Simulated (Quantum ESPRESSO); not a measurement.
**CeN: magnetism against uniaxial strain**

Aim: follow moments and order energies of CeN with uniaxial strain.

Main program and level: Quantum ESPRESSO 7.5; PW91 with U = 4.8 eV on Ce f (atomic projectors); plane waves with SSSP 1.3 efficiency PBE potentials, no spin-orbit coupling.

The database entry behind the starting cell differs from later determinations by our own check (0.1 to 0.3 % short, probably kX units), so it need not match the best structure at ambient conditions.

### 1. Set-up

It takes space group Fm-3m (No. 225, cubic). The conventional cell has a = 5.011 Å, b = 5.011 Å, c = 5.011 Å, α = 90.00°, β = 90.00°, γ = 90.00°. Nearest to Ce lie 6 N at 2.51 Å. Nearest to N lie 6 Ce at 2.51 Å. Farther neighbours and most contacts between anions are not listed.

Structure file:

```cif
data_structure
_symmetry_space_group_name_H-M 'P 1'
_symmetry_Int_Tables_number 1
_cell_length_a 3.5433
_cell_length_b 3.5433
_cell_length_c 3.5433
_cell_angle_alpha 60.000
_cell_angle_beta 60.000
_cell_angle_gamma 60.000
_cell_volume 31.46
loop_
_atom_site_label
_atom_site_type_symbol
_atom_site_fract_x
_atom_site_fract_y
_atom_site_fract_z
_atom_site_occupancy
Ce1 Ce 0.00000 0.00000 0.00000 1
N2 N 0.50000 0.50000 0.50000 1
```

The cell comes from the Crystallography Open Database.

### 2. Factor along z 0.94, ferro +

Lengths along Cartesian z scale by the factor. Atoms keep their fractional places. Seeded atoms are those given a starting moment.

pw.in

```
&CONTROL
  calculation = 'scf'
  prefix = 'pwscf'
  outdir = './tmp'
  pseudo_dir = './pseudo'
  disk_io = 'nowf'
  tprnfor = .true.
  tstress = .true.
/
&SYSTEM
  ibrav = 0
  nat = 2
  ntyp = 2
  ecutwfc = 60
  ecutrho = 480
  nbnd = 31
  input_dft = 'pw91'
  occupations = 'smearing'
  smearing = 'fd'
  degauss = 0.00999582
  nspin = 2
  starting_magnetization(1) = 0.0833
  starting_magnetization(2) = 0
/
&ELECTRONS
  conv_thr = 4d-09
  electron_maxstep = 150
  mixing_beta = 0.3
/
ATOMIC_SPECIES
Ce    140.1160 Ce.paw.z_12.atompaw.wentzcovitch.v1.2.upf
N      14.0070 N.pbe-n-radius_5.UPF
CELL_PARAMETERS angstrom
   0.0000000000    2.5055000000    2.3551700000
   2.5055000000    0.0000000000    2.3551700000
   2.5055000000    2.5055000000    0.0000000000
ATOMIC_POSITIONS crystal
Ce      0.0000000000    0.0000000000    0.0000000000
N       0.5000000000    0.5000000000    0.5000000000
K_POINTS automatic
8 8 8 0 0 0
HUBBARD {atomic}
U Ce-4f 4.8000
```

The run is started by

```sh
$ OMP_NUM_THREADS=1 mpirun -n 2 pw.x -nk 2 -in pw.in > pw.out
```

What it wrote:

```text
Program PWSCF v.7.5 starts
     [... lines left out ...]
     number of atoms/cell      =            2
     [... lines left out ...]
     number of electrons       =        17.00
     number of Kohn-Sham states=           31
     kinetic-energy cutoff     =      60.0000  Ry
     charge density cutoff     =     480.0000  Ry
     scf convergence threshold =      4.0E-09
     [... lines left out ...]
     16 Sym. Ops., with inversion, found
     [... lines left out ...]
     number of k points=    59  Fermi-Dirac smearing, width (Ry)=  0.0100
     [... lines left out ...]
     iteration # 46     ecut=    60.00 Ry     beta= 0.30
     [... lines left out ...]
[key lines of the parts left out:]
total energy              =    -504.53450994 Ry
total magnetization       =     0.29 Bohr mag/cell
```

The job ended after 4 min (2 MPI ranks of Arm Neoverse V2, shared host; peak memory 0.59 GiB).

Residual by cycle:

cycle, log10 residual and a bar from the least value:
```
        1        1.3 ##############################
        5       -0.3 #################
        9       -0.8 #############
       13       -2.4 #
       17       -2.1 ###
       21       -2.5 
       25       -2.2 ##
       29       -1.4 ########
       33       -1.9 ####
       37       -1.4 #########
       41       -2.5 
       45       -1.8 #####
```

The run was cut off at its time limit.

After 45 cycles the residual stands at 0.014.

### 3. Factor along z 0.94, antiferro q=(0,0,1/2) +-

The wavevector q is in fractions of the reciprocal vectors of the crystal's primitive cell, as the cells of these inputs are built from it; moments change sign between cells as cos(2π q·R).

pw.in

```
&CONTROL
  calculation = 'scf'
  prefix = 'pwscf'
  outdir = './tmp'
  pseudo_dir = './pseudo'
  disk_io = 'nowf'
  tprnfor = .true.
  tstress = .true.
/
&SYSTEM
  ibrav = 0
  nat = 4
  ntyp = 3
  ecutwfc = 60
  ecutrho = 480
  nbnd = 41
  input_dft = 'pw91'
  occupations = 'smearing'
  smearing = 'fd'
  degauss = 0.00999582
  nspin = 2
  starting_magnetization(1) = 0.0833
  starting_magnetization(2) = -0.0833
  starting_magnetization(3) = 0
/
&ELECTRONS
  conv_thr = 8d-09
  electron_maxstep = 150
  mixing_beta = 0.3
/
ATOMIC_SPECIES
Ce1   140.1160 Ce.paw.z_12.atompaw.wentzcovitch.v1.2.upf
Ce2   140.1160 Ce.paw.z_12.atompaw.wentzcovitch.v1.2.upf
N      14.0070 N.pbe-n-radius_5.UPF
CELL_PARAMETERS angstrom
   0.0000000000    2.5055000000    2.3551700000
   2.5055000000    0.0000000000    2.3551700000
   5.0110000000    5.0110000000    0.0000000000
ATOMIC_POSITIONS crystal
Ce1     0.0000000000    0.0000000000    0.0000000000
Ce2     0.0000000000    0.0000000000    0.5000000000
N       0.5000000000    0.5000000000    0.2500000000
N       0.5000000000    0.5000000000    0.7500000000
K_POINTS automatic
8 8 4 0 0 0
HUBBARD {atomic}
U Ce1-4f 4.8000
U Ce2-4f 4.8000
```

What it wrote:

```text
     [... lines left out ...]
Program PWSCF v.7.5 starts
     [... lines left out ...]
     number of atoms/cell      =            4
     [... lines left out ...]
     number of electrons       =        34.00
     number of Kohn-Sham states=           41
     kinetic-energy cutoff     =      60.0000  Ry
     charge density cutoff     =     480.0000  Ry
     scf convergence threshold =      8.0E-09
     [... lines left out ...]
      4 Sym. Ops., with inversion, found
     [... lines left out ...]
     number of k points=    78  Fermi-Dirac smearing, width (Ry)=  0.0100
     [... lines left out ...]
     iteration # 35     ecut=    60.00 Ry     beta= 0.30
     [... lines left out ...]
[key lines of the parts left out:]
total energy              =   -1009.13277618 Ry
total magnetization       =    -0.07 Bohr mag/cell
```

The job ended after 12 min (2 MPI ranks; peak memory 1.3 GiB).

Residual by cycle:

cycle, log10 residual and a bar from the least value:
```
        1        1.5 ##############################
        4        0.6 #######################
        7        0.6 ########################
       10        0.3 #####################
       13        0.6 ########################
       16       -0.7 ###############
       19       -0.5 ################
       22       -0.6 ###############
       25       -2.2 ####
       28       -2.5 ##
       31       -2.7 
       34       -2.5 ##
```

The run was cut off at its time limit.

After 34 cycles the residual stands at 0.0030.

### 4. Factor along z 0.94, no spin polarisation

pw.in

```
&CONTROL
  calculation = 'scf'
  prefix = 'pwscf'
  outdir = './tmp'
  pseudo_dir = './pseudo'
  disk_io = 'nowf'
  tprnfor = .true.
  tstress = .true.
/
&SYSTEM
  ibrav = 0
  nat = 2
  ntyp = 2
  ecutwfc = 60
  ecutrho = 480
  nbnd = 31
  input_dft = 'pw91'
  occupations = 'smearing'
  smearing = 'fd'
  degauss = 0.00999582
/
&ELECTRONS
  conv_thr = 4d-09
  electron_maxstep = 150
  mixing_beta = 0.3
/
ATOMIC_SPECIES
Ce    140.1160 Ce.paw.z_12.atompaw.wentzcovitch.v1.2.upf
N      14.0070 N.pbe-n-radius_5.UPF
CELL_PARAMETERS angstrom
   0.0000000000    2.5055000000    2.3551700000
   2.5055000000    0.0000000000    2.3551700000
   2.5055000000    2.5055000000    0.0000000000
ATOMIC_POSITIONS crystal
Ce      0.0000000000    0.0000000000    0.0000000000
N       0.5000000000    0.5000000000    0.5000000000
K_POINTS automatic
8 8 8 0 0 0
HUBBARD {atomic}
U Ce-4f 4.8000
```

What it wrote:

```text
     [... lines left out ...]
Program PWSCF v.7.5 starts
     [... lines left out ...]
     number of atoms/cell      =            2
     [... lines left out ...]
     number of electrons       =        17.00
     number of Kohn-Sham states=           31
     kinetic-energy cutoff     =      60.0000  Ry
     charge density cutoff     =     480.0000  Ry
     scf convergence threshold =      4.0E-09
     [... lines left out ...]
     16 Sym. Ops., with inversion, found
     [... lines left out ...]
     number of k points=    59  Fermi-Dirac smearing, width (Ry)=  0.0100
     [... lines left out ...]
     iteration # 16     ecut=    60.00 Ry     beta= 0.30
     [... lines left out ...]
     Tr[ns(  1)] =   0.95679
     [... lines left out ...]
     the Fermi energy is    16.8370 ev
!    total energy              =    -504.53394752 Ry
     estimated scf accuracy    <          3.9E-09 Ry
     smearing contrib. (-TS)   =      -0.00905683 Ry
     [... lines left out ...]
     convergence has been achieved in  16 iterations
     [... lines left out ...]
     Total force =     0.000000     Total SCF correction =     0.000000
     [... lines left out ...]
          total   stress  (Ry/bohr**3)                   (kbar)     P=      211.60
     [... lines left out ...]
```

Elapsed: 51 s, on 2 MPI ranks; peak memory 0.52 GiB; 1.7 min of CPU time.

Read from the output:

| Quantity | Value |
| --- | --- |
| smearing term TS | 0.1232 eV |
| pressure | 21.16 GPa |
| final state | non-magnetic (no spin polarisation) |

### 5. Factor along z 1.03, no spin polarisation

pw.in, as its differences from that of step 4:

```diff
@@ -30,4 +30,4 @@
 CELL_PARAMETERS angstrom
-   0.0000000000    2.5055000000    2.3551700000
-   2.5055000000    0.0000000000    2.3551700000
+   0.0000000000    2.5055000000    2.5806650000
+   2.5055000000    0.0000000000    2.5806650000
    2.5055000000    2.5055000000    0.0000000000
```

What it wrote:

```text
     [... lines left out ...]
Program PWSCF v.7.5 starts
     [... lines left out ...]
     number of atoms/cell      =            2
     [... lines left out ...]
     number of electrons       =        17.00
     number of Kohn-Sham states=           31
     kinetic-energy cutoff     =      60.0000  Ry
     charge density cutoff     =     480.0000  Ry
     scf convergence threshold =      4.0E-09
     [... lines left out ...]
     16 Sym. Ops., with inversion, found
     [... lines left out ...]
     number of k points=    59  Fermi-Dirac smearing, width (Ry)=  0.0100
     [... lines left out ...]
     iteration # 11     ecut=    60.00 Ry     beta= 0.30
     [... lines left out ...]
[key lines of the parts left out:]
total energy              =    -504.55164222 Ry
```

Elapsed: 34 s, on 2 MPI ranks; peak memory 0.55 GiB.

Residual by cycle:

cycle, log10 residual and a bar from the least value:
```
        1        1.3 ##############################
        2        0.8 ###########################
        3        0.1 #######################
        4       -0.5 ###################
        5       -0.4 ###################
        6       -2.1 ########
        7       -2.6 #####
        8       -3.1 ##
        9       -2.7 ####
       10       -3.4
```

The run was cut off at its time limit.

After 10 cycles the residual stands at 4.2e-4.

### 6. Trends

The runs not shown differ from these in the moved quantity alone.

States, by row:

```tsv
c axis	ferro +	antiferro q=(0,0,1/2) +-	no spin polarisation
0.94	-	-	non-magnetic
0.97	ferromagnetic	-	non-magnetic
1	ferromagnetic	-	-
1.03	ferromagnetic	-	-
1.06	-	-	-
```

Table of largest site moment by c axis:

```tsv
c axis (factor)	largest site moment (μB)
0.9400	-
0.9700	0.416
1.0000	0.474
1.0300	0.508
1.0600	-
```

Table of energy less that of the parallel start by c axis:

```tsv
c axis (factor)	energy less that of the parallel start (meV a seeded atom)
0.9400	-
0.9700	15.0
1.0000	-
1.0300	-
1.0600	-
```

Table of energy over the lowest by c axis; values in meV an atom:

```tsv
c axis (factor)	ferro +	no spin polarisation
0.9400	-	141
0.9700	58.3	65.7
1.0000	13.6	-
1.0300	0	-
1.0600	-	-
```

### 7. What came out

```
moment, parallel start       : 0.416 to 0.508 μB
states met from these starts : ferromagnetic
```

**Reading.** The moment of the parallel start goes from 0.416 μB at 0.97 to 0.508 μB at 1.03. The net moment of the cell goes from 0.492 to 0.58 μB. The radius of the spheres follows the nearest distance, so part of the change of the site moments is the spheres'. No run of the start antiferro q=(0,0,1/2) +- finished, so no opposed order was had. Dashes mark runs that did not finish or were not started for lack of time. The pseudopotentials were made with another functional, an inconsistency that can move energies. Energies are free energies at an electronic temperature of 1580 K, which lowers moments and differences where the moments are itinerant.

[Logs and program files are shortened in this print: banners, set-up blocks, solver, clock and traceback lines can be left out without a mark of their own.]

[Logs are printed without paths, hosts, clocks, repeated set-up lines and the standing remarks that a program may print on its own settings, such as how far it seeks lower states.]

[Hosts, paths, dates, database ids (printed as entryN), source tags and the programs' standing remarks are cut or masked in the printed files.]

[Where a cell is said to come from a database of computed structures, the database is the Materials Project.]
